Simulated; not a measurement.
# Cs_Mg (−1) in a 72-atom cell of MgF2 (P4_2/mnm), part 2 of 2

How does the lattice of MgF2 (P4_2/mnm) respond to Cs_Mg at charge −1, and which states lie at the filling edge? The model is a cell of 72 host atoms with 1 Mg taken out and 1 Cs put in.

Plane-wave PAW DFT, PBEsol; relaxation and single points of a defect supercell at fixed charge in a uniform background.

So far: The starting structure; Relaxing the atoms, PBEsol.

### Step 3. Single point on the relaxed structure

Level of this step: plane-wave PAW DFT, PBEsol; single point of a charged defect supercell on the structure relaxed with PBEsol; PAW set soft_1.

The relaxed structure is kept and the sampling changed to a 2×2×2 shifted mesh. This run also reports how far each state near the gap is spread.

The sampling is now a 2×2×2 shifted mesh.

Input file qm1.point/input.yaml:

```yaml
crystal:
  checkpoint: "../qm1.relax.run"
  host: checkpoint
total_charge: -1
basis:
  ecutwfc: 420
  xc_grid: 2
hamiltonian:
  xc: pbesol
  pseudopotentials: { kind: paw, paw: { folder: soft_1 }, xc_functional: pbe }
kpoints:
  mp_grid: { grid: [2, 2, 2], shift: [0.5, 0.5, 0.5] }
scf:
  occupations: { method: fermi_dirac, width: 0.01 }
  max_iter: 60
output:
  forces: true
  eigenvalues: true
  charged_corrections:
    epsilon: [2.03, 2.03, 2.06]
    static_epsilon: [5.73, 5.73, 4.84]
    defect_position: [0.5, 0.5, 0.666667]
  eigenstates: { localisation: true }
  populations: true
  band_densities: [{ bands: [v1, v1] }, { bands: [c1, c1] }]
  write_density: true
  write_potential: true
  volumetric_format: npy
checkpoint:
  read: "../qm1.relax.run"
  write: "../qm1.point.run"
  compress: false
  write_wavefunctions: false
  write_every: 100000
```

On the command line:

```sh
> dft run input.yaml --threads 4 --pin off --max-ram 15073MiB --backend cpu --events-out ev --progress --plain --runs-dir out
```

Numbers of over 12 decimals in the logs are rounded to 6 here.

What it wrote:

```text
[...]
crystal.checkpoint: the structure is that of <dir>, a `relax` run, at its step 11: its result, under pbesol at a charge of -1 e; 72 atoms read, 0 with a starting moment; crystal.structure_sha256 for this input is
[...]
Crystal: 72 atoms, lattice volume = 791.292 Å³
Basis set: ecut = 420 eV, 15483 PW (Γ), exchange–correlation on 128×128×128 points (8 copies of the dense FFT grid, shifted against one another)
Bands: 360, of which v1, the nominal top of the filled ones, is band 288 counted from 1 (287 counted from 0)
Symmetry: 1 space group operations
[...]
k-points: 4 of 8 (time reversal used)
[...]
SCF iter   3: F=-88092.616167 eV  HF=-88092.616167 eV  |F-HF|=4.95e-10  |Δ(HF+E_count)|=   4.09e-7  Δρ=3.14e-6  dr2=3.36e-8  ethr=1.74e-11  ⟨swp⟩=11.8  Hψ=9538  notcnv=0
SCF 1 converged in 3 iterations: F = -88092.616167 eV  dr2 = 3.36e-8
[...]
SCF converged after 3 iterations
Free energy (F): -88092.616167 eV
[...]
Internal energy: -88092.616167 eV  (E = F + TS)
E sigma→0 (E₀):  -88092.616167 eV
Fermi energy:    6.842106 eV
[...]
--- Forces (eV/Å), atoms counted from 1 ---
  atom   1  Mg    -0.00454022    -0.00418706    -0.00009078
  atom   2  Mg     0.00106854    -0.00108612    -0.00435976
  [... 12 atoms left out ...]
  atom  15  F     -0.00009134     0.00149848    -0.00007717
  [... 12 atoms left out ...]
  atom  28  F      0.00246895    -0.00344889    -0.00307048
  [... 4 atoms left out ...]
  atom  33  F      0.00529428     0.00078106    -0.00015228
  atom  34  F      0.00222409    -0.00391220     0.00288311
  [... 13 atoms left out ...]
  atom  48  F     -0.00403446     0.00347769    -0.00486142
  [... 5 atoms left out ...]
  atom  54  F     -0.00430783     0.00327042     0.00355855
  [... 1 atom left out ...]
  atom  56  Mg    -0.00181328    -0.00024902    -0.00374500
  [... 5 atoms left out ...]
  atom  62  Mg    -0.00159008    -0.00036374     0.00409931
  [... 5 atoms left out ...]
  atom  68  Cs     0.00312078     0.00124317     0.00082588
  [... 2 atoms left out ...]
  atom  71  F      0.00012493     0.00233266     0.00008240
  [... 1 atom left out ...]
  max |Σ_I F_I| component: 1.30e-5 eV/Å
[...]
F Makov-Payne    = n/a  (the rows are of the electrons' constant alone; dft place-levels tells what screens the charge)
[...]
--- Band table (eV) ---
[...]
[... further k-points left out ...]
--- Löwdin populations: 72 sites ---
  site symbol       q [e]
     0     Mg      8.3463
     1     Mg      8.3465
  [... 12 atoms left out ...]
    14      F      7.7841
  [... 12 atoms left out ...]
    27      F      7.7879
  [... 4 atoms left out ...]
    32      F      7.7738
    33      F      7.7879
  [... 13 atoms left out ...]
    47      F      7.7849
  [... 5 atoms left out ...]
    53      F      7.7849
  [... 1 atom left out ...]
    55     Mg      8.3499
  [... 5 atoms left out ...]
    61     Mg      8.3499
  [... 5 atoms left out ...]
    67     Cs      8.1068
  [... 2 atoms left out ...]
    70      F      7.7805
  [... 1 atom left out ...]
  spilling = 0.004486 (of n_electrons = 576.000000)
--- Band densities, each state counted as filled ---
  window                                       electrons  max residual (eV)  cut levels
  bands: [v1, v1]                               2.000000             1.4e-9           0
  bands: [c1, c1]                               2.000000             2.4e-4           0
```

The job ended after 68 s (4 threads of Arm Neoverse V2, shared host; peak memory 4.9 GiB).

Under PBEsol at a 2×2×2 shifted mesh the largest force component on this structure is 0.01 eV/Å.

From eigenstates.tsv, first k-point; energies on the run's zero. The participation number counts the atoms that a state is spread over, of 72; bands count from 0.

| spin | band | energy (eV) | occupation | participation | largest share on | share |
| --- | --- | --- | --- | --- | --- | --- |
| both | 282 | 2.600 | 2.00 | 10.6 | F54 | 0.21 |
| both | 283 | 2.623 | 2.00 | 11.4 | F48 | 0.18 |
| both | 284 | 2.668 | 2.00 | 8.5 | F28 | 0.22 |
| both | 285 | 3.018 | 2.00 | 9.1 | Cs68 | 0.18 |
| both | 286 | 3.502 | 2.00 | 6.5 | Cs68 | 0.24 |
| both | 287 | 3.584 | 2.00 | 6.0 | F54 | 0.24 |
| both | 288 | 10.101 | 0.00 | 68.3 | F64 | 0.02 |
| both | 289 | 11.258 | 0.00 | 56.3 | F70 | 0.03 |
| both | 290 | 11.337 | 0.00 | 54.5 | F65 | 0.04 |
| both | 291 | 11.455 | 0.00 | 54.3 | F57 | 0.04 |
| both | 292 | 12.251 | 0.00 | 51.0 | F64 | 0.05 |

Under PBEsol at the first k-point of a 2×2×2 shifted mesh, the highest filled state is spread over 6 of 72 atoms, and the lowest empty one, 6.52 eV above it, is spread over 68 of 72 atoms.

Löwdin populations of the atoms near the centre, and their excess over far atoms of the same element, which can also hold differences between inequivalent host sites (the log counts sites from 0):

| atom | distance from the centre (Å) | electrons | excess |
| --- | --- | --- | --- |
| Cs68 | 0.65 | 8.107 | - |
| F15 | 2.17 | 7.784 | 0.007 |
| F34 | 2.31 | 7.788 | 0.010 |
| F28 | 2.31 | 7.788 | 0.010 |
| F71 | 2.58 | 7.780 | 0.003 |
| F48 | 2.72 | 7.785 | 0.007 |
| F54 | 2.72 | 7.785 | 0.007 |
| Mg56 | 3.12 | 8.350 | 0.003 |

Smooth density of the highest filled band in the ab plane at fractional z = 0.667, through the centre, with atoms of Mg and F and Cs within 0.45 Å of it.

Ten steps, logarithmic in the rise over the least value, from '0' (-0.01 Å⁻³) to '9' (0.25 Å⁻³), each cell a mean:
```
33333333333333333333333333
33333333333333333333333333
33333333333333333333334433
33333333333333334443345443
33333333333333347754333333
33333333333333348963333333
33333333333333369943333333
33333333333333358743333333
33333333333333334433333333
33333333333334554333333333
33333333333345666433333333
33333333333334225433333333
33333333333345204433333333
33333333333346665433333333
33333344564345665433333333
33333346775334554333333333
33333345444333333333333333
33333333333333333333333333
33333333333333333333333333
33334333333333333333333333
33333333333333333333333333
33333333333333333333333333
33333333333333333333333333
33333333333333333333333333
```
Columns run along a (9.3 Å), rows up along b (9.3 Å). Atoms in or near the plane, at fractional coordinates: Mg at (0.01, 0.00), F at (0.32, 0.35), F at (0.15, 0.15), Mg at (0.00, 0.50), F at (0.35, 0.85), F at (0.15, 0.65), Mg at (0.50, 0.00), F at (0.85, 0.34), F at (0.65, 0.15), Cs at (0.57, 0.48), F at (0.87, 0.85), F at (0.64, 0.74).

Smooth density of the lowest empty band in the ab plane at fractional z = 0.667, through the centre, with atoms of Mg and F and Cs within 0.45 Å of it.

Values in units of 1e-2 Å⁻³, 13 rows by 16 columns, each cell a mean:
```
0.3 0.4 0.5 0.4 0.2 0.1 0.2 0.2 0.3 0.4 0.4 0.4 0.3 0.2 0.2 0.1
0.3 0.5 0.5 0.3 0.2 1.7 0.6 0.2 0.4 0.3 0.2 0.2 0.1 0.9 1.5 0.1
0.3 0.3 0.3 0.3 0.1 0.6 0.2 0.1 0.2 0.1 0.5 0.1 0.1 0.4 0.7 0.1
0.3 0.1 0.5 0.1 0.2 0.2 0.2 0.2 0.1 0.1 1.1 0.3 0.2 0.3 0.3 0.3
0.3 0.5 2.2 0.3 0.2 0.3 0.2 0.1 0.0 0.0 0.0 0.1 0.4 0.5 0.5 0.5
0.3 0.2 0.1 0.1 0.2 0.2 0.1 0.1 0.1 0.3 0.1 0.1 0.4 0.5 0.6 0.4
0.4 0.4 0.4 0.2 0.2 0.1 0.1 0.1 0.1 0.2 0.4 0.1 0.3 0.4 0.5 0.3
0.4 0.4 0.3 0.2 0.1 0.1 0.0 0.1 0.1 0.2 0.2 0.1 0.1 0.3 0.2 0.3
0.4 0.4 0.3 0.1 0.6 1.2 0.1 0.1 0.1 0.1 0.1 0.2 0.1 2.0 1.1 0.2
0.3 0.2 0.1 0.1 0.1 0.1 0.1 0.2 0.2 0.1 0.1 0.2 0.2 0.2 0.2 0.3
0.3 0.2 1.3 0.2 0.2 0.3 0.3 0.3 0.2 0.1 1.1 0.5 0.2 0.4 0.4 0.4
0.3 0.2 1.1 0.2 0.2 0.3 0.4 0.4 0.3 0.1 1.1 0.4 0.2 0.4 0.5 0.5
0.3 0.2 0.2 0.3 0.3 0.4 0.4 0.3 0.3 0.2 0.2 0.2 0.4 0.4 0.5 0.3
```
Columns run along a (9.3 Å), rows up along b (9.3 Å). Atoms in or near the plane, at fractional coordinates: Mg at (0.01, 0.00), F at (0.32, 0.35), F at (0.15, 0.15), Mg at (0.00, 0.50), F at (0.35, 0.85), F at (0.15, 0.65), Mg at (0.50, 0.00), F at (0.85, 0.34), F at (0.65, 0.15), Cs at (0.57, 0.48), F at (0.87, 0.85), F at (0.64, 0.74).

Valence density in the ab plane at fractional z = 0.667, through the centre, with atoms of Mg and F and Cs within 0.45 Å of it. It is the smooth field of the valence electrons, not physical close to the nuclei.

Values in e/Å³, 13 rows by 16 columns, each cell a mean:
```
 8  1  0  0  0  0  0  4  7  0  0  0  0  0  1  2
 0  0  0  0  1  7  4  0  0  0  0  0  0  5  7  1
 0  0  0  0  1  4  2  0  0  1  3  1  0  3  4  0
 0  1  3  1  0  0  0  0  0  3  9  2  0  0  0  0
 0  2  9  2  0  0  0  0  0  0  1  0  0  0  0  0
 3  0  1  0  0  0  0  0  1  1  1  0  0  0  0  2
14  1  0  0  0  0  0  1  1  0  1  0  0  0  0  9
 1  0  0  0  1  3  1  0  1  1  1  0  0  2  1  1
 0  0  0  0  4  9  2  0  0  0  0  0  1  9  4  0
 0  0  0  0  1  1  0  0  0  0  0  0  0  1  1  0
 0  2  7  2  0  0  0  0  0  1  7  3  0  0  0  0
 0  1  5  2  0  0  0  0  0  1  5  2  0  0  0  0
13  1  0  0  0  0  0  6 11  1  0  0  0  0  0  3
```
Columns run along a (9.3 Å), rows up along b (9.3 Å). Atoms in or near the plane, at fractional coordinates: Mg at (0.01, 0.00), F at (0.32, 0.35), F at (0.15, 0.15), Mg at (0.00, 0.50), F at (0.35, 0.85), F at (0.15, 0.65), Mg at (0.50, 0.00), F at (0.85, 0.34), F at (0.65, 0.15), Cs at (0.57, 0.48), F at (0.87, 0.85), F at (0.64, 0.74).

From the caveats of place-levels on the PBEsol run of this state at a 2×2×2 shifted mesh, each cut to its opening words:

- charge −1: it parts from the run at its places by a charge that spreads by about 2.2 Å along one vector (1.6 Å or more is wide), by its potential at epsilon [2.03, 2.03, [...]
- charge −1: its alignment with the host at atomic sites is doubtful: the mean over the far sites moves by +0.0846 eV from their farther parts to their nearer, more than [...]
- charge −1: the far atoms show a dipole or second moment of the defect's charge, for which the correction takes or leaves out 0.057 eV: further moments aren't read, and [...]
- charge −1: its displacements don't fall off away from the defect: farther atoms stand 0.058 Å off the host's places

### Step 4. Results

```
charge                                                                 : −1
total moment                                                           : none, the run has no spin polarisation
energy gained in the first finished relaxation of this state as set up : 15.14 eV, from the randomly displaced start
largest displacement from the ideal sites                              : 0.80 Å
neighbours of Cs68                                                     : F 2.45, F 2.51, F 2.51, F 2.61, F 2.71, F 2.71 Å
move of Cs68 off its site                                              : 0.65 Å
highest filled state at the first k-point                              : spread over 6 of 72 atoms
lowest empty state at the first k-point                                : 6.52 eV above it, spread over 68 of 72 atoms
```

At charge −1 the cell relaxes by 15.14 eV from its start (a figure that depends in part on that start) in its first finished relaxation; after the last one (PBEsol) atoms stand up to 0.80 Å from the ideal sites; at the first k-point the highest filled state is spread over 6 of 72 atoms and the lowest empty one lies 6.52 eV above it. place-levels (PBEsol) holds charge −1 at 0 μB, and puts (0/−1) at 1.40 eV above the valence top, with a gap of 6.89 eV. The energy fell by 15.145 eV from the randomly displaced start; against the sites as typed, F71 ends farthest off, by 0.80 Å. Cs68 ends 0.65 Å from where it was put, so the defect's name tells the start alone. Against a neutral run at the same places, place-levels reads the difference in charge as wide (2.15 Å where it is widest against the cell, wide from 1.59 Å); the carrier so read can be that of either run. Limits: PBEsol makes the gap too small and tends to spread out bound carriers; spin–orbit coupling, which can matter with heavy atoms, is left out.

[Logs are printed without paths, hosts, clocks, repeated set-up lines and the standing remarks that a program may print on its own settings, such as how far it seeks lower states.]

[Hosts, paths, dates, database ids (printed as entryN), source tags and the programs' standing remarks are cut or masked in the printed files.]

[A defect's name tells the site on which it was built; relaxed atoms can leave that site.]

[For some hosts the program warned that the k-mesh of the response run may be too coarse for force constants and the static dielectric constant; such warnings are not shown here.]
